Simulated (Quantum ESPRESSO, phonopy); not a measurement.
## MgS: B_T against temperature, fitted and tested on a withheld row

System: MgS, 1 Mg and 1 S in the cell, space group Fm-3m. Cell as run: a = 3.643, b = 3.643, c = 3.643 Å, angles 60.0, 60.0, 60.0°, 2 atoms. From the study “Grüneisen parameters and expansion of MgS (Fm-3m)”.

Method: DFT PBE+D3(BJ), scalar-relativistic, plane waves, GBRV ultrasoft pseudopotentials (Quantum ESPRESSO 7.5). Settings shared by all rows: cutoff 45 Ry.

Phonopy-qha, vinet fit of F(V) at each temperature; no electronic free energy.

Computed values, one withheld:

| temperature (K) | B_T (GPa) |
| --- | --- |
| 100 | 78.53 |
| 150 | 77.68 |
| 200 | 76.70 |
| 250 | 75.64 |
| 300 | 74.53 |
| 350 | ? |
| 400 | 72.20 |
| 450 | 70.98 |
| 500 | 69.73 |
| 550 | 68.45 |
| 600 | 67.14 |
| 650 | 65.79 |

Q: What B_T should the row at temperature = 350 K hold? Fit a suitable law to the other rows.

**Law.** Once most modes are excited, both the growth of the volume and the vibrations' own part of the curvature go almost in proportion to T, so B_T is close to a straight line. Only rows from 300 K up are used. In symbols, B_T = c0 + c1 τ, τ = T/100 K, with B_T in GPa.

**Fit.** Least squares on 7 rows: the means are 4.92857 for τ and 69.8314 for the value; the sums about the means are Sxx = 8.71429 and Sxy = -21.7843. So c1 = Sxy/Sxx = -2.4998 and c0 = 69.8314 − c1 × 4.92857 = 82.152.

| temperature (K) | τ | computed | fit | computed − fit |
| --- | --- | --- | --- | --- |
| 300 | 3 | 74.53 | 74.653 | -0.123 |
| 400 | 4 | 72.20 | 72.153 | 0.047 |
| 450 | 4.5 | 70.98 | 70.903 | 0.077 |
| 500 | 5 | 69.73 | 69.653 | 0.077 |
| 550 | 5.5 | 68.45 | 68.403 | 0.047 |
| 600 | 6 | 67.14 | 67.153 | -0.013 |
| 650 | 6.5 | 65.79 | 65.903 | -0.113 |

The modulus falls by 2.5 GPa for each 100 K, 3.3 % of its value at 300 K.

**Prediction.** At temperature = 350 K, τ = 3.5, so the law predicts 73.403 GPa. The computed value is 73.38 GPa, 0.023 below the prediction (under 0.1 % of it). The row lies between fitted rows, so this is an interpolation. The miss is smaller than the rms residual of the fit, 0.080.

Wall times in the study that this comes from, which may hold more runs than are used here (PBE+D3(BJ), MgS, cutoff 45 Ry), on shared hosts:

| program | run | atoms | k-mesh | supercell | hardware | runs | wall time |
| --- | --- | --- | --- | --- | --- | --- | --- |
| Quantum ESPRESSO's pw.x | SCF | 2 | 6×6×6 | – | 4 MPI ranks of Intel Xeon 6975P-C (Granite Rapids) | 1 | 2.2 s |
| Quantum ESPRESSO's pw.x | cell relaxation | 2 | 8×8×8 | – | 4 MPI ranks of Intel Xeon 6975P-C (Granite Rapids) | 1 | 8.2 s |
| Quantum ESPRESSO's pw.x | SCF | 2 | 8×8×8 | – | 4 MPI ranks of Intel Xeon 6975P-C (Granite Rapids) | 6 | 2.8 to 2.9 s each |
| Quantum ESPRESSO's ph.x | phonons by linear response | 2 | 8×8×8 | – | 4 MPI ranks of Intel Xeon 6975P-C (Granite Rapids) | 6 | 29 to 32 s each |
| Quantum ESPRESSO's pw.x | SCF | 54 in the unit cell | 2×2×2 | 3×3×3 | 2 MPI ranks of Intel Xeon 6975P-C (Granite Rapids) | 7 | 16 to 17 min each |
| Quantum ESPRESSO's d3hess.x | Hessian of the dispersion term | 2 | 8×8×8 | – | 1 thread of Intel Xeon 6975P-C (Granite Rapids) | 5 | 1.7 to 1.8 s each |

Each time is that of one step. Some steps read the files of earlier runs, which need not all be listed here.

[Hosts, paths, dates, database ids (printed as entryN), source tags and the programs' standing remarks are cut or masked in the printed files.]

[A step with changed settings may run another functional than the one named; its input shows which.]

[Pressures of single members of a volume series are the stress at the run's cutoff; with an incomplete basis they can lie off −dE/dV of the same runs, and they are not shown converged.]
